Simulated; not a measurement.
# GaN (P6_3mc): La_Ga, q = +1, part 2 of 2

How does the lattice of GaN (P6_3mc) respond to La_Ga at charge +1, and which states lie at the filling edge? The model is a cell of 72 host atoms with 1 Ga taken out and 1 La put in.

Plane-wave PAW DFT, r2SCAN; relaxation and single points of a defect supercell at fixed charge in a uniform background.

So far: Starting point; Geometry, r2SCAN.

### Step 3. Levels and charges at this geometry

Level of this step: plane-wave PAW DFT, r2SCAN; single point of a charged defect supercell on the structure relaxed with r2SCAN; PAW set soft_1.

The relaxed structure is kept and the sampling changed to a 2×2×2 shifted mesh. This run also reports how far each state near the gap is spread, and the spin density at the nuclei.

The sampling is now a 2×2×2 shifted mesh.

Input file qp1_M1.point/input.yaml:

```yaml
crystal:
  checkpoint: "../qp1_M1.relax.run"
  host: checkpoint
total_charge: 1
basis:
  ecutwfc: 500
  xc_grid: 2
hamiltonian:
  xc: r2scan
  pseudopotentials: { kind: paw, paw: { folder: soft_1 } }
kpoints:
  mp_grid: { grid: [2, 2, 2], shift: [0.5, 0.5, 0.5] }
magnetization:
  spin_polarized: true
  initial_magnetization: 1
  spin_locking: { lock_magnetization: hard }
scf:
  occupations: { method: fermi_dirac, width: 0.01 }
  max_iter: 100
output:
  forces: true
  eigenvalues: true
  charged_corrections:
    epsilon: [5.83, 5.83, 6.02]
    static_epsilon: [10.1, 10.1, 11.19]
    defect_position: [0.444444, 0.555556, 0.499553]
  eigenstates: { localisation: true }
  populations: true
  efg: {}
checkpoint:
  read: "../qp1_M1.relax.run"
  write: "../qp1_M1.point.run"
  compress: false
  write_wavefunctions: false
  write_every: 100000
```

Launch:

```
$ dft run input.yaml --threads 4 --pin off --max-ram 15073MiB --backend cpu --events-out ev --progress --plain --runs-dir out
```

Numbers of over 12 decimals in the logs are rounded to 6 here.

Output:

```text
[...]
crystal.checkpoint: the structure is that of <dir>, a `relax` run, at its step 11: its result, under r2scan at a charge of 1 e; 72 atoms read, 0 with a starting moment; crystal.structure_sha256 for this input is
La: projections on atomic orbitals take those of the free atom [Kr 4d10] 4f0 5s2 5p6 5d1 6s2, of charge +0.00 (hamiltonian.pseudopotentials.projection_atoms); the dataset's partial waves leave at most 1.9e-5 of an orbital's norm unspanned inside its sphere
La: output.efg is read without spin–orbit coupling, which moves field gradients at and beside such atoms by some per cent and up to a factor of two; PAW files take it under magnetization.noncollinear and magnetization.spin_orbit
[...]
Crystal: 72 atoms, lattice volume = 818.845 Å³
Basis set: ecut = 500 eV, 20899 PW (Γ), exchange–correlation on 144×144×160 points (8 copies of the dense FFT grid, shifted against one another)
Bands: 395, of which v1, the nominal top of the filled ones, is band 323 counted from 1 (322 counted from 0)
Symmetry: 1 space group operations
[...]
k-points: 4 of 8 (time reversal used)
[...]
Stability of the state it starts from, as read at its close in the collinear treatment: not read, because the mixer in use, unlike msr1, does not test its closes by its own steps (another_mixer); its run was given moments
Starting moments: Σ|m| = 1 μB on 72 of 72 sites; this step starts from the density that it was given
[...]
SCF iter  13: F=-152833.672721 eV  HF=-152833.672721 eV  |F-HF|=7.57e-10  |Δ(HF+E_count)|=   2.24e-8  Δρ=7.58e-7 (↑6.07e-7 ↓7.58e-7)  dr2=8.11e-9  dr2_τ=1.00e-10  dr2_m=4.20e-10  M=1.000 μB ∫|m|=1.179 μB  ethr=7.06e-12  ⟨swp⟩=3.0  Hψ=8348  notcnv=0
SCF 1 converged in 13 iterations: F = -152833.672721 eV  dr2 = 8.11e-9
[...]
this state was not tested for a lower state beside it, because the mixer in use, unlike msr1, does not test its closes by its own steps (another_mixer; see scf.mixing.algorithm and scf.lower_state_search)
SCF converged after 13 iterations
Magnetization: 1.0000 μB (323.0000 up, 322.0000 down)
Absolute magnetization: 1.1801 μB (∫|ρ↑−ρ↓|, with the PAW one-centre terms)
[...]
Per-site moments (μB) at R_I (Å): [(-2.446906975301291e-5, 0.798353), (0.00140213, 0.786568), (0.00150251, 0.801247), [... 69 left out ...]
Free energy (F): -152833.672721 eV
[...]
Internal energy: -152833.672708 eV  (E = F + TS)
E sigma→0 (E₀):  -152833.672714 eV
Entropy (-TS):   -0.000013 eV (-0.000 meV/atom)
Fermi energy:    9.777945 (↑ 11.300650, ↓ 9.777913) eV
[...]
--- Forces (eV/Å), atoms counted from 1 ---
  atom   1  Ga    -0.03026559    -0.00030511     0.00593579
  atom   2  Ga    -0.07429411     0.08247722    -0.07270654
  [... 7 atoms left out ...]
  atom  10  Ga     0.05800891    -0.01166293    -0.00944124
  atom  11  N      0.13408265    -0.02149308    -0.00203623
  [... 22 atoms left out ...]
  atom  34  La    -0.24291370     0.12496466     0.14224678
  atom  35  N      0.15576994    -0.07729626    -0.13267621
  atom  36  N      0.01772568     0.00018157    -0.00278890
  [... 3 atoms left out ...]
  atom  40  N     -0.03619096     0.00863044     0.07303597
  [... 1 atom left out ...]
  atom  42  Ga     0.03431909    -0.05076279     0.00054060
  atom  43  N      0.09390911    -0.10631357    -0.00974442
  [... 22 atoms left out ...]
  atom  66  Ga    -0.08741722     0.04584920    -0.06864968
  [... 6 atoms left out ...]
  max |Σ_I F_I| component: 6.59e-3 eV/Å
--- PAW observables at the nuclei: V_zz in 10²¹ V/m², potentials from the cell's mean, atoms counted from 1 ---
  [... 2 lines on atoms farther from the defect left out ...]
  atom   2  Ga V_zz =    -2.798921   η = 0.1152   by run symmetry: allowed
            electrostatic potential = -4135.644443 V   contact ρ = 191345.130026 e/Å³   contact ρ_s (e/Å³): all electrons -0.162415, valence -0.161207
  [... 14 lines on atoms farther from the defect left out ...]
  atom  10  Ga V_zz =    -2.503803   η = 0.0554   by run symmetry: allowed
[...]
atom  11  N  V_zz =    -3.856018   η = 0.0688   by run symmetry: allowed
[...]
atom  34  La V_zz =    +9.369063   η = 0.9418   by run symmetry: allowed
[...]
atom  35  N  V_zz =    +1.200659   η = 0.2231   by run symmetry: allowed
[...]
atom  36  N  V_zz =    +0.640609   η = 0.4667   by run symmetry: allowed
[...]
atom  40  N  V_zz =    -4.869858   η = 0.1238   by run symmetry: allowed
[...]
atom  42  Ga V_zz =    -2.401842   η = 0.1569   by run symmetry: allowed
[...]
atom  43  N  V_zz =    -4.095687   η = 0.0623   by run symmetry: allowed
[...]
atom  66  Ga V_zz =    -2.600907   η = 0.2433   by run symmetry: allowed
[...]
F Makov-Payne    = n/a  (the rows are of the electrons' constant alone; dft place-levels tells what screens the charge)
[...]
--- Band table (eV; the first three rows and the last of 8) ---
[...]
[... further k-points left out ...]
--- Löwdin populations: 72 sites ---
  site symbol       q [e]    m [muB]
     0     Ga     12.1365    -0.0005
     1     Ga     12.1533    -0.0039
  [... 7 atoms left out ...]
     9     Ga     12.1485    -0.0042
    10      N      5.6936     0.1337
  [... 22 atoms left out ...]
    33     La     10.3056     0.0800
    34      N      5.6069     0.4128
    35      N      5.7885     0.0212
  [... 3 atoms left out ...]
    39      N      5.7318     0.0495
  [... 1 atom left out ...]
    41     Ga     12.1484    -0.0034
    42      N      5.6987     0.1164
  [... 22 atoms left out ...]
    65     Ga     12.1531    -0.0033
  [... 6 atoms left out ...]
  spilling = 0.001725 (of n_electrons = 645.000000)
```

Run time: 8.8 min. Hardware: 4 threads of Arm Neoverse V1, shared host; peak memory 8.1 GiB; 33 min of CPU time.

The column dr2 measures how far the density is from self-consistency, as an energy; F and HF (Harris–Foulkes) agree once it is small.

Under r2SCAN at a 2×2×2 shifted mesh the largest force component on this structure is 0.24 eV/Å, so it isn't at rest in these settings.

States next to the filling edge at the first k-point, on the run's own zero (eigenstates.tsv). The participation number counts the atoms that a state is spread over, of 72; bands count from 0.

```tsv
spin	band	energy (eV)	occupation	participation	largest share on	share
down	316	9.151	1.00	43.6	N32	0.04
down	317	9.233	1.00	38.0	N40	0.06
down	318	9.355	1.00	23.2	N40	0.16
down	319	9.425	1.00	28.8	N11	0.11
down	320	9.479	1.00	38.2	N40	0.08
down	321	9.557	1.00	13.9	N43	0.18
down	322	10.038	0.00	7.6	N35	0.29
down	323	13.588	0.00	53.0	La34	0.07
down	324	14.155	0.00	14.0	La34	0.24
down	325	14.217	0.00	9.9	La34	0.30
down	326	14.406	0.00	25.5	La34	0.16
up	317	9.141	1.00	40.8	N11	0.06
up	318	9.215	1.00	33.7	N43	0.09
up	319	9.303	1.00	24.4	N40	0.13
up	320	9.432	1.00	40.7	N43	0.06
up	321	9.450	1.00	28.0	N40	0.14
up	322	9.544	1.00	13.1	N11	0.16
up	323	13.563	0.00	50.8	La34	0.08
up	324	14.127	0.00	13.6	La34	0.25
up	325	14.190	0.00	9.6	La34	0.31
up	326	14.381	0.00	20.3	La34	0.19
up	327	14.447	0.00	10.7	La34	0.29
```

Under r2SCAN at the first k-point of a 2×2×2 shifted mesh, the highest filled state is spin down, spread over 14 of 72 atoms, and the lowest empty one, 0.48 eV above it, is spin down, spread over 8 of 72 atoms.

Valence electrons by atom (Löwdin), nearest atoms first, with the excess over far atoms of the same element, which can also hold differences between inequivalent host sites (the log counts sites from 0):

```tsv
atom	distance from the centre (Å)	electrons	excess
La34	0.19	10.306	-
N40	2.20	5.732	-0.080
N43	2.22	5.699	-0.113
N11	2.23	5.694	-0.118
N35	2.43	5.607	-0.205
N36	3.14	5.789	-0.023
Ga10	3.23	12.149	0.014
Ga42	3.23	12.148	0.014
```

The largest moments in the atoms' spheres: N35 0.32, N11 0.10, N43 0.09, N59 0.06, N27 0.05, La34 0.04 μB.

Isotropic hyperfine couplings from the contact spin densities (Fermi contact term with core polarisation, no dipolar part), the largest:

```tsv
atom	isotope	distance from the centre (Å)	contact spin density (e/Å³)	A (MHz)
Ga26	69Ga	3.30	-0.408	-65.1
Ga58	69Ga	3.30	-0.407	-64.9
Ga33	69Ga	3.35	-0.337	-53.7
Ga2	69Ga	3.23	-0.162	-25.9
Ga66	69Ga	3.23	-0.140	-22.3
N35	14N	2.43	0.463	22.2
Ga9	69Ga	3.27	-0.139	-22.1
Ga10	69Ga	3.23	-0.136	-21.7
Ga50	69Ga	5.51	-0.134	-21.4
Ga41	69Ga	3.27	-0.120	-19.2
```

From the caveats of place-levels on the r2SCAN run of this state at a 2×2×2 shifted mesh, each cut to its opening words:

- charge +1 (1 μB): a band-filling correction moves a carrier to the host's band edge, which changes its energy by -0.008 eV
- charge +1 (1 μB): its displacements don't fall off away from the defect: farther atoms stand 0.021 Å off the host's places
- charge +1 (1 μB): flagged: stability check not made

### Step 4. Results

| Item | Value |
| --- | --- |
| charge | +1 |
| total moment | 1.00 μB, locked in the input |
| energy gained in the first finished relaxation of this state as set up | 7.67 eV, from the randomly displaced start |
| largest displacement from the ideal sites | 0.48 Å |
| neighbours of La34 | N 2.25, N 2.27, N 2.27, N 2.31, N 3.04, Ga 3.16, Ga 3.17, Ga 3.17 Å |
| move of La34 off its site | 0.18 Å |
| highest filled state at the first k-point | spin down, spread over 14 of 72 atoms |
| lowest empty state at the first k-point | 0.48 eV above it, spin down, spread over 8 of 72 atoms |
| largest moment in an atom's sphere | 0.32 μB on N35 |

At charge +1 the cell relaxes by 7.67 eV from its start (a figure that depends in part on that start) in its first finished relaxation; after the last one (r2SCAN) atoms stand up to 0.48 Å from the ideal sites; at the first k-point the highest filled state is spread over 14 of 72 atoms and the lowest empty one lies 0.48 eV above it. place-levels (r2SCAN) holds charge +1 at 1 μB, and puts (+1/0) at -0.12 eV (with band filling) above the valence top, with a gap of 2.35 eV. The energy fell by 7.673 eV from the randomly displaced start; against the sites as typed, N35 ends farthest off, by 0.48 Å, once the mean shift is taken out. Against a neutral run at the same places, place-levels reads the difference in charge as narrow (1.29 Å where it is widest against the cell, wide from 1.43 Å); the carrier so read can be that of either run. Under r2SCAN at a 2×2×2 shifted mesh, the place-levels run that reads this state adds a band-filling term of -0.01 eV, which it does where it finds carriers beyond a band edge of the host. Limits: r2SCAN makes the gap too small and tends to spread out bound carriers; spin–orbit coupling, which can matter with heavy atoms, is left out; force components of up to 0.24 eV/Å remain in a run at the final settings.

[Logs are printed without paths, hosts, clocks, repeated set-up lines and the standing remarks that a program may print on its own settings, such as how far it seeks lower states.]

[Hosts, paths, dates, database ids (printed as entryN), source tags and the programs' standing remarks are cut or masked in the printed files.]

[A defect's name tells the site on which it was built; relaxed atoms can leave that site.]

[For some hosts the program warned that the k-mesh of the response run may be too coarse for force constants and the static dielectric constant; such warnings are not shown here.]
